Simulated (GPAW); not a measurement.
# A GW chain in GPAW: CdTe (F-43m)

How does a plane-wave GW calculation on CdTe (F-43m) run from the first input to the gap?

Main program and level: GPAW 26.7.0; LDA and many-body steps on it, plane waves.

**Experimental background.**

- Gap 1.32 ± 0.02 eV: direct optical gap from Tauc analysis, 2.5 h deposition; UV-vis diffuse reflectance; film (electrodeposited 2.5 h on FTO, nearly stoichiometric) (“Electrodeposition of CdTe Thin Films for Solar Energy Water Splitting”, 2020, pmc:7177234).

- Gap 1.592 eV: near-band-edge L1 bound-exciton energy extrapolated to 0 K (Varshni), slightly below the true gap; temperature-dependent photoluminescence; 0 K; bulk crystal (vertical Bridgman single crystal) (“Photoluminescence characteristics of Cd1-xMnxTe single crystals grown by the vertical Bridgman method”, 2012, pmc:3275455).

- Gap 1.48 ± 0.02 eV: direct optical gap from Tauc analysis, 1.5 h deposition; UV-vis diffuse reflectance; film (electrodeposited 1.5 h on FTO, Te-rich) (“Electrodeposition of CdTe Thin Films for Solar Energy Water Splitting”, 2020, pmc:7177234).

## (1) The starting structure

It takes space group F-43m (No. 216, cubic). Conventional cell: a = 6.480 Å, b = 6.480 Å, c = 6.480 Å, α = 90.00°, β = 90.00°, γ = 90.00°. Nearest to Cd lie 4 Te at 2.81 Å. Nearest to Te lie 4 Cd at 2.81 Å. Farther neighbours and most contacts between anions are not listed.

As a file:

```
Cd Te
1.0
     0.00000    3.24000    3.24000
     3.24000    0.00000    3.24000
     3.24000    3.24000    0.00000
Cd Te
1 1
Direct
  0.00000 0.00000 0.00000
  0.25000 0.25000 0.25000
```

The cell and positions come from the Crystallography Open Database and are kept as given unless a step says otherwise. Spin-orbit coupling is left out unless a step names it.

## (2) Ground state

This step: GPAW 26.7.0; DFT, LDA, plane waves, PAW.

The ground-state density comes first.

Input file run.py:

```python
import json
import numpy as np
from gpaw.mpi import world
from ase import Atoms
from gpaw import GPAW, PW, FermiDirac

atoms = Atoms(['Cd', 'Te'],
    cell=[[0.0000000000, 3.2400000000, 3.2400000000],
      [3.2400000000, 0.0000000000, 3.2400000000],
      [3.2400000000, 3.2400000000, 0.0000000000]],
    scaled_positions=[[0.0000000000, 0.0000000000, 0.0000000000],
      [0.2500000000, 0.2500000000, 0.2500000000]],
    pbc=(True, True, True))
calc = GPAW(mode=PW(450),
    xc='LDA',
    kpts={'size': (6, 6, 6), 'gamma': True},
    occupations=FermiDirac(0.001),
    nbands=-7,
    convergence={'density': 1e-6, 'bands': -3},
    maxiter=100,
    txt='gs.txt')
atoms.calc = calc
res = {'energy': atoms.get_potential_energy()}
kpts = calc.get_ibz_k_points()
res['kpts'] = kpts
res['eigenvalues'] = [calc.get_eigenvalues(kpt=k) for k in range(len(kpts))]
res['n_electrons'] = calc.get_number_of_electrons()
calc.write('gs.gpw')

if world.rank == 0:
    with open('result.json', 'w') as f:
        json.dump(res, f, default=lambda x: x.tolist())
```

On the command line:

```console
$ mpirun -n 8 gpaw python run.py
```

Numbers of over 12 decimals in the logs are rounded to 6 here.

Log:

```text
__  _  _
 | _ |_)|_||  |
 |__||  | ||/\| - 26.7.0

Input parameters:
  mode=PW(ecut=450.000000),
  convergence={'density': 1e-06, 'bands': -3},
  kpts=MonkhorstPack(size=(6, 6, 6), gamma=True),
  maxiter=100,
  nbands=-7,
  occupations=Occupations(name='fermi-dirac', width=0.001, fixmagmom=False),
  xc=XC(name='LDA')
  [... matrices ...]
Diagonalizing LCAO Hamiltonian
Converting LCAO to pw mode

            Te

       Cd

Atoms  # Å, Bohr magnetons
|   | symbol |        x |        y |        z |    initial magnetic moments |
| 0 |     Cd | 0.000000 | 0.000000 | 0.000000 | ( 0.0000,  0.0000,  0.0000) |
| 1 |     Te | 1.620000 | 1.620000 | 1.620000 | ( 0.0000,  0.0000,  0.0000) |

Unit cell  # Å
| periodic |        x |        y |        z |  lengths |    angles |
|      yes | 0.000000 | 3.240000 | 3.240000 | 4.582052 | 60.000000 |
|      yes | 3.240000 | 0.000000 | 3.240000 | 4.582052 | 60.000000 |
|      yes | 3.240000 | 3.240000 | 0.000000 | 4.582052 | 60.000000 |

Number of symmetries: 24
Symmetry operations  # r_c * U_cc + t_c -> r_c
|    | kind |            matrix            |
|  0 |  E   |  1, 0, 0,  0, 1, 0,  0, 0, 1 |
|  1 |  σ   |  1, 0, 0,  0, 0, 1,  0, 1, 0 |
|  2 |  σ   |  1, 0,-1,  0, 1,-1,  0, 0,-1 |
|  3 |  C3  |  1, 0,-1,  0, 0,-1,  0, 1,-1 |
|  4 |  C3  |  1,-1, 0,  0,-1, 1,  0,-1, 0 |
|  5 |  σ   |  1,-1, 0,  0,-1, 0,  0,-1, 1 |
|  6 |  σ   |  0, 1, 0,  1, 0, 0,  0, 0, 1 |
|  7 |  C3  |  0, 1, 0,  0, 0, 1,  1, 0, 0 |
|  8 |  C2  |  0, 1,-1,  1, 0,-1,  0, 0,-1 |
|  9 |  S4  |  0, 1,-1,  0, 0,-1,  1, 0,-1 |
| 10 |  C3  |  0, 0, 1,  1, 0, 0,  0, 1, 0 |
| 11 |  σ   |  0, 0, 1,  0, 1, 0,  1, 0, 0 |
| 12 |  S4  |  0, 0,-1,  1, 0,-1,  0, 1,-1 |
| 13 |  C3  |  0, 0,-1,  0, 1,-1,  1, 0,-1 |
| 14 |  S4  |  0,-1, 1,  1,-1, 0,  0,-1, 0 |
| 15 |  C2  |  0,-1, 1,  0,-1, 0,  1,-1, 0 |
| 16 |  C3  |  0,-1, 0,  1,-1, 0,  0,-1, 1 |
| 17 |  S4  |  0,-1, 0,  0,-1, 1,  1,-1, 0 |
| 18 |  S4  | -1, 1, 0, -1, 0, 1, -1, 0, 0 |
| 19 |  C3  | -1, 1, 0, -1, 0, 0, -1, 0, 1 |
| 20 |  C3  | -1, 0, 1, -1, 1, 0, -1, 0, 0 |
| 21 |  S4  | -1, 0, 1, -1, 0, 0, -1, 1, 0 |
| 22 |  σ   | -1, 0, 0, -1, 1, 0, -1, 0, 1 |
| 23 |  C2  | -1, 0, 0, -1, 0, 1, -1, 1, 0 |

BZ-sampling:
  Number of BZ points: 216
  Number of IBZ points: 16

  Monkhorst-Pack size: [6, 6, 6]
  Monkhorst-Pack shift: [0.083333, 0.083333, 0.083333]

K-points  # in reciprocal-cell coordinates
|     |                                coordinates |     weight |
|   0 | (  0.00000000,   0.00000000,   0.00000000) | 0.00462963 |
|   1 | (  0.16666667,   0.16666667,   0.00000000) | 0.02777778 |
|   2 | (  0.16666667,   0.16666667,   0.16666667) | 0.03703704 |
|   3 | (  0.33333333,   0.16666667,   0.16666667) | 0.05555556 |
|   4 | (  0.33333333,   0.33333333,  -0.33333333) | 0.05555556 |
|   5 | (  0.33333333,   0.33333333,   0.00000000) | 0.02777778 |
|   6 | (  0.33333333,   0.33333333,   0.16666667) | 0.11111111 |
|   7 | (  0.33333333,   0.33333333,   0.33333333) | 0.03703704 |
|   8 | (  0.50000000,   0.33333333,  -0.33333333) | 0.11111111 |
|   9 | (  0.50000000,   0.33333333,  -0.16666667) | 0.05555556 |
| ... |                                            |            |
|  15 | (  0.50000000,   0.50000000,   0.50000000) | 0.01851852 |

Plane wave coefficients: 1488
Cutoff: 450.000000 eV

Spin-components: 1 (collinear spins)
Bands:           16
Projectors:      11
Spin-degeneracy: 2
Datatype:        complex128

  Storage: CPU
  Wave functions: 5_976_064 bytes (747_008 per core)
  Projectors: 8_217_088 bytes (1_027_136 per core)
  [... matrices ...]
Parallelization:
  kpt:    8
  domain: 1
  band:   1

Density:
  Valence electrons: 18.0
  Components: 1
  Grid points: [24 24 24]
  Charge: 0.0  # |e|

Potential:
  Grid points: [24 24 24]

species:
  Cd:
    name:    Cadmium
    Z:       48.0
    valence: 12
    core:    36
    charge:  0.0  # [|e|]
    compensation charges:
      type: gauss
      rc: 0.38  # [Å]
      lmax: 2
    cutoffs:
      filter: 2.12  # [Å]
      core: 2.62  # [Å]
    projectors
    | kind |    occ | energy [eV] | rcut [Å] |
    |   5s |  2.000 |      -5.950 |    1.191 |
    |   5p |  0.000 |      -1.328 |    1.228 |
    |   4d | 10.000 |     -11.904 |    1.164 |
    |    s |        |      21.261 |    1.191 |
    |    p |        |      25.883 |    1.228 |
    |    d |        |      15.307 |    1.164 |

    Using partial waves for Cd as LCAO basis

  Te:
    name:    Tellurium
    Z:       52.0
    valence: 6
    core:    46
    charge:  0.0  # [|e|]
    compensation charges:
      type: gauss
      rc: 0.36  # [Å]
      lmax: 2
    cutoffs:
      filter: 2.09  # [Å]
      core: 3.17  # [Å]
    projectors
    | kind |    occ | energy [eV] | rcut [Å] |
    |   5s |  2.000 |     -15.337 |    1.180 |
    |   5p |  4.000 |      -6.113 |    1.196 |
    |    s |        |      11.875 |    1.180 |
    |    p |        |      21.098 |    1.196 |
    |    d |        |       0.000 |    1.238 |

    Using partial waves for Te as LCAO basis

Reference energy: -336673.462795  # eV

eigensolver:
  PPCG
  Converge bands: -3
  niter=2

density mixing:
  MSR1-Mixer
  Pratt-step length: 0.05
  Maximum mixing coefficient: 0.75
  Old densities: 10
  SVD Regularization: 0.005
  Good broyden scale: 1.0
  Trust region scale: 1.0
  Backstep threshold: 4.0
  History deletion threshold: 6.0
  Fourier metric: weight=20.0, sigma=0.015

occupation numbers:
  Fermi-Dirac:
    width: 0.0010  # eV

poisson solver:
  ecut: 3600.000000  # eV

xc functional:
  name: None

Initialization done in: 1.245 s

convergence criteria:
- Maximum integral of absolute [dens]ity change: 1e-06 electrons / valence electron
- Maximum [total energy] change in last 3 cyles: 0.0005 eV / valence electron
- Maximum integral of absolute [eigenst]ate change: 4e-08 eV^2 / valence electron
maximum number of iterations: 100

SCF iterations
|iter     |     time |      energy | eigst |  dens |
|iter:   1|  |   -6.510820 | +0.71 |       |
|iter:   2|  |   -6.466296 | -0.53 | -1.28 |
|iter:   3|  |   -6.288285 | -1.44 | -1.32 |
|iter:   4|  |   -6.282777 | -3.24 | -1.79 |
|iter:   5|  |   -6.281662c| -3.67 | -2.27 |
|iter:   6|  |   -6.281658c| -5.38 | -2.98 |
|iter:   7|  |   -6.281659c| -6.79 | -3.57 |
|iter:   8|  |   -6.281659c| -7.89c| -4.44 |
|iter:   9|  |   -6.281659c| -8.63c| -5.39 |
|iter:  10|  |   -6.281659c| -9.24c| -6.07c|

Converged in 10 steps
SCF loop duration: 1.803 s (0.180 s/step)
Energy contributions relative to reference atoms: (reference = -336673.462795)
  [... matrices ...]
Energy contributions:
  Kinetic:          14.892182
  Coulomb:         -13.758907
  Zero:              0.245517
  External:          0.000000
  Xc:               -7.660450
  Entropy:          -0.000000
  Spinorbit:         0.000000
  ----------------------------
  Free energy:      -6.281659
  Extrapolated:     -6.281659

dipole moment: (-26.098339, -26.098339, -26.098339)  # |e|*Ang

Fermi level: 3.654
Eigenvalues  # (at kpt = [0.000, 0.000, 0.000])
| band index |      eig [eV] | occ [0-2] |
|          0 |        -7.838 |     2.000 |
|          1 |        -4.801 |     2.000 |
|          2 |        -4.801 |     2.000 |
|          3 |        -4.801 |     2.000 |
|          4 |        -4.534 |     2.000 |
|          5 |        -4.534 |     2.000 |
|          6 |         3.428 |     2.000 |
|          7 |         3.428 |     2.000 |
|          8 |         3.428 |     2.000 |
|          9 |         3.938 |     0.000 |
|         10 |         7.940 |     0.000 |
|         11 |         7.940 |     0.000 |
|         12 |         7.940 |     0.000 |
|         13 |        10.635 |     0.000 |
|         14 |        12.942 |     0.000 |
|         15 |        12.942 |     0.000 |

Gap: 0.511 eV
Transition (v -> c):
  (s=0, k=0, n=8, [0.00, 0.00, 0.00]) -> (s=0, k=0, n=9, [0.00, 0.00, 0.00])
No difference between direct/indirect transitions
# Writing to gs.gpw (mode='')
  [... matrices ...]
```

Run time: 5.4 s. Hardware: 8 MPI ranks of Arm Neoverse N1, shared host; peak memory 1.2 GiB; 42 s of CPU time.

Numbers from this step:

| Property | Result |
| --- | --- |
| total energy | -6.282 eV |
| gap | 0.5106 eV |
| k of the valence top | 0, 0, 0 |
| k of the conduction bottom | 0, 0, 0 |
| least direct gap | 0.5106 eV |

The gap is direct, at Γ.

## (3) Bands along the symmetry lines

Levels along a band path, at the cheap level, show where the edges lie and whether the meshes to come will hold them.

Input file run.py:

```python
import json
import numpy as np
from gpaw.mpi import world
from gpaw import GPAW

path = [[0.000000, 0.000000, 0.000000],
    [-0.062500, -0.062500, 0.000000],
    [-0.125000, -0.125000, 0.000000],
    [-0.187500, -0.187500, 0.000000],
    [-0.250000, -0.250000, 0.000000],
    [-0.312500, -0.312500, 0.000000],
    [-0.375000, -0.375000, 0.000000],
    [-0.437500, -0.437500, 0.000000],
    [-0.500000, -0.500000, 0.000000],
    [-0.484375, -0.484375, 0.031250],
    [-0.468750, -0.468750, 0.062500],
    [-0.453125, -0.453125, 0.093750],
    [-0.437500, -0.437500, 0.125000],
    [-0.421875, -0.421875, 0.156250],
    [-0.406250, -0.406250, 0.187500],
    [-0.390625, -0.390625, 0.218750],
    [-0.375000, -0.375000, 0.250000],
    [-0.375000, 0.000000, 0.375000],
    [-0.328125, 0.000000, 0.328125],
    [-0.281250, 0.000000, 0.281250],
    [-0.234375, 0.000000, 0.234375],
    [-0.187500, 0.000000, 0.187500],
    [-0.140625, 0.000000, 0.140625],
    [-0.093750, 0.000000, 0.093750],
    [-0.046875, 0.000000, 0.046875],
    [0.000000, 0.000000, 0.000000],
    [0.000000, 0.000000, 0.062500],
    [0.000000, 0.000000, 0.125000],
    [0.000000, 0.000000, 0.187500],
    [0.000000, 0.000000, 0.250000],
    [0.000000, 0.000000, 0.312500],
    [0.000000, 0.000000, 0.375000],
    [0.000000, 0.000000, 0.437500],
    [0.000000, 0.000000, 0.500000],
    [-0.062500, -0.031250, 0.468750],
    [-0.125000, -0.062500, 0.437500],
    [-0.187500, -0.093750, 0.406250],
    [-0.250000, -0.125000, 0.375000],
    [-0.312500, -0.156250, 0.343750],
    [-0.375000, -0.187500, 0.312500],
    [-0.437500, -0.218750, 0.281250],
    [-0.500000, -0.250000, 0.250000],
    [-0.500000, -0.281250, 0.218750],
    [-0.500000, -0.312500, 0.187500],
    [-0.500000, -0.343750, 0.156250],
    [-0.500000, -0.375000, 0.125000],
    [-0.500000, -0.406250, 0.093750],
    [-0.500000, -0.437500, 0.062500],
    [-0.500000, -0.468750, 0.031250],
    [-0.500000, -0.500000, 0.000000]]
calc = GPAW('gs.gpw').fixed_density(kpts=path,
    symmetry='off',
    nbands=19,
    convergence={'bands': 15},
    txt='bands.txt')
res = {}
kpts = calc.get_ibz_k_points()
res['kpts'] = kpts
res['eigenvalues'] = [calc.get_eigenvalues(kpt=k) for k in range(len(kpts))]
res['n_electrons'] = calc.get_number_of_electrons()

if world.rank == 0:
    with open('result.json', 'w') as f:
        json.dump(res, f, default=lambda x: x.tolist())
```

On the command line:

```console
$ mpirun -n 8 gpaw python run.py
```

Log:

```text
Diagonalizing LCAO Hamiltonian
Converting LCAO to pw mode
convergence criteria:
- Maximum integral of absolute [eigenst]ate change: 4e-08 eV^2 / valence electron
maximum number of iterations: 100

SCF iterations
|iter     |     time |      energy | eigst |  dens |
|iter:   1|  |             | +1.90 |       |
|iter:   2|  |             | +0.19 |       |
|iter:   3|  |             | -0.85 |       |
[...]
|iter:   7|  |             | -5.45 |       |
|iter:   8|  |             | -6.52 |       |
|iter:   9|  |             | -7.48c|       |
SCF steps: 9
  __  _  _
 | _ |_)|_||  |
 |__||  | ||/\| - 26.7.0

Input parameters:
  mode=PW(ecut=450.000000),
  convergence={'bands': 15},
  gpts=array([24, 24, 24]),
  kpts=KPoints(kpts=array([[ 0.      ,  0.      ,  0.      ],
         [-0.0625  , -0.0625  ,  0.      ],
         [-0.125   , -0.125   ,  0.      ],
         [-0.1875  , -0.1875  ,  0.      ],
[...]
[-0.484375, -0.484375,  0.03125 ],
[...]
[-0.453125, -0.453125,  0.09375 ],
[...]
[-0.421875, -0.421875,  0.15625 ],
[...]
[-0.390625, -0.390625,  0.21875 ],
[...]
[-0.328125,  0.      ,  0.328125],
[...]
[-0.234375,  0.      ,  0.234375],
[...]
[-0.140625,  0.      ,  0.140625],
[...]
[-0.046875,  0.      ,  0.046875],
         [ 0.      ,  0.      ,  0.      ],
         [ 0.      ,  0.      ,  0.0625  ],
         [ 0.      ,  0.      ,  0.125   ],
[...]
[ 0.      ,  0.      ,  0.4375  ],
         [ 0.      ,  0.      ,  0.5     ],
[...]
[-0.5     , -0.4375  ,  0.0625  ],
         [-0.5     , -0.46875 ,  0.03125 ],
         [-0.5     , -0.5     ,  0.      ]])),
  maxiter=100,
  nbands=19,
  occupations=Occupations(name='fermi-dirac', width=0.001, fixmagmom=False),
  parallel={},
  symmetry=Symmetry(point_group=False, time_reversal=False),
  xc=XC(name='LDA')
  [... matrices ...]
timing:  # [seconds]
  Total: 0.047  # ━━━━━━━━━━━━━━━━━━━━━━━━━━━━━━━━━━━━━━━━━━━━━━━━━━━━━━━━━━━
```

It took 8.8 s on 8 MPI ranks; peak memory 1.3 GiB; 70 s of CPU time.

Numbers from this step:

- gap: 0.5106 eV
- k of the valence top: 0, 0, 0
- k of the conduction bottom: 0, 0, 0
- least direct gap: 0.5106 eV

The gap is 0.511 eV, as in the run before at this level.

The electronic bands at the labelled points (eV, zero at the top of the highest filled band):

```csv
point,band 6,band 7,band 8,band 9,band 10,band 11,band 12,band 13
Γ,-7.96,0.00,0.00,0.00,0.51,4.51,4.51,4.51
halfway,-7.94,-2.75,-1.11,-1.11,2.82,3.15,6.39,6.39
X,-7.49,-4.39,-1.90,-1.90,2.45,2.56,8.61,8.99
halfway,-7.47,-4.36,-2.19,-1.81,2.57,3.12,7.93,8.38
U,-7.44,-4.29,-2.60,-1.57,2.76,4.40,7.20,7.38
jump to K,-7.44,-4.29,-2.60,-1.57,2.76,4.40,7.20,7.38
halfway,-7.91,-3.10,-1.53,-0.46,2.67,4.74,5.23,5.32
Γ,-7.96,0.00,0.00,0.00,0.51,4.51,4.51,4.51
halfway,-7.96,-2.80,-0.44,-0.44,1.80,5.07,5.07,5.20
L,-7.62,-4.51,-0.79,-0.79,1.64,5.12,5.12,6.85
halfway,-7.53,-4.32,-2.11,-1.29,3.10,4.48,5.88,7.07
W,-7.40,-4.27,-2.36,-2.25,4.15,4.57,5.41,6.19
halfway,-7.45,-4.34,-2.14,-2.08,3.17,3.21,7.33,7.41
X,-7.49,-4.39,-1.90,-1.90,2.45,2.56,8.61,8.99
```

## (4) Empty states on the mesh, 4×4×4 mesh, 293 bands

The sums over transitions need many empty states on a uniform mesh; this step solves for them.

Input file run.py:

```python
import json
import numpy as np
from gpaw.mpi import world
from gpaw import GPAW

calc = GPAW('gs.gpw').fixed_density(kpts={'size': (4, 4, 4), 'gamma': True},
    parallel={'domain': 1, 'band': 1},
    txt='nscf.txt')
calc.diagonalize_full_hamiltonian(nbands=293)
calc.write('full.gpw', mode='all')
res = {}
kpts = calc.get_ibz_k_points()
res['kpts'] = kpts
res['eigenvalues'] = [calc.get_eigenvalues(kpt=k) for k in range(len(kpts))]
res['n_electrons'] = calc.get_number_of_electrons()

if world.rank == 0:
    with open('result.json', 'w') as f:
        json.dump(res, f, default=lambda x: x.tolist())
```

On the command line:

```console
$ mpirun -n 8 gpaw python run.py
```

Log:

```text
Diagonalizing LCAO Hamiltonian
Converting LCAO to pw mode
convergence criteria:
- Maximum integral of absolute [eigenst]ate change: 4e-08 eV^2 / valence electron
maximum number of iterations: 100

SCF iterations
|iter     |     time |      energy | eigst |  dens |
|iter:   1|  |             | +0.68 |       |
|iter:   2|  |             | -0.37 |       |
|iter:   3|  |             | -2.12 |       |
|iter:   4|  |             | -3.41 |       |
|iter:   5|  |             | -4.73 |       |
|iter:   6|  |             | -5.89 |       |
|iter:   7|  |             | -7.00 |       |
|iter:   8|  |             | -7.56c|       |
SCF steps: 8
  __  _  _
 | _ |_)|_||  |
 |__||  | ||/\| - 26.7.0

Input parameters:
  mode=PW(ecut=450.000000),
  convergence={'density': 1e-06, 'bands': -3},
  gpts=array([24, 24, 24]),
  kpts=MonkhorstPack(size=(4, 4, 4), gamma=True),
  maxiter=100,
  nbands=16,
  occupations=Occupations(name='fermi-dirac', width=0.001, fixmagmom=False),
  parallel={'domain': 1, 'band': 1},
  xc=XC(name='LDA')
Matrix size: 1459x1459
# Writing to full.gpw (mode='all')
  [... matrices ...]

timing:  # [seconds]
  Total: 6.067  # ━━━━━━━━━━━━━━━━━━━━━━━━━━━━━━━━━━━━━━━━━━━━━━━━━━━━━━━━━━━
```

Run time: 10 s. Hardware: 8 MPI ranks; peak memory 2.4 GiB.

This step gave:

```yaml
gap: 0.5106 eV
k_of_the_valence_top: 0, 0, 0
k_of_the_conduction_bottom: 0, 0, 0
least_direct_gap: 0.5106 eV
k_points_computed: 8
lowest_point_of_the_top_converged_band_above_the_valence_top: 137.9897 eV
```

On this mesh the gap is 0.511 eV.

(Continued in part 2 of 2.)

[Paths, hosts, dates, memory and timing lines, banners, echoed tables and standing remarks are left out of the program output.]

[Logs are printed without paths, hosts, clocks, repeated set-up lines and the standing remarks that a program may print on its own settings, such as how far it seeks lower states.]

[Runs of the session that timed out or met a known fault of the program may be left out.]

[Hosts, paths, dates, database ids (printed as entryN), source tags and the programs' standing remarks are cut or masked in the printed files.]
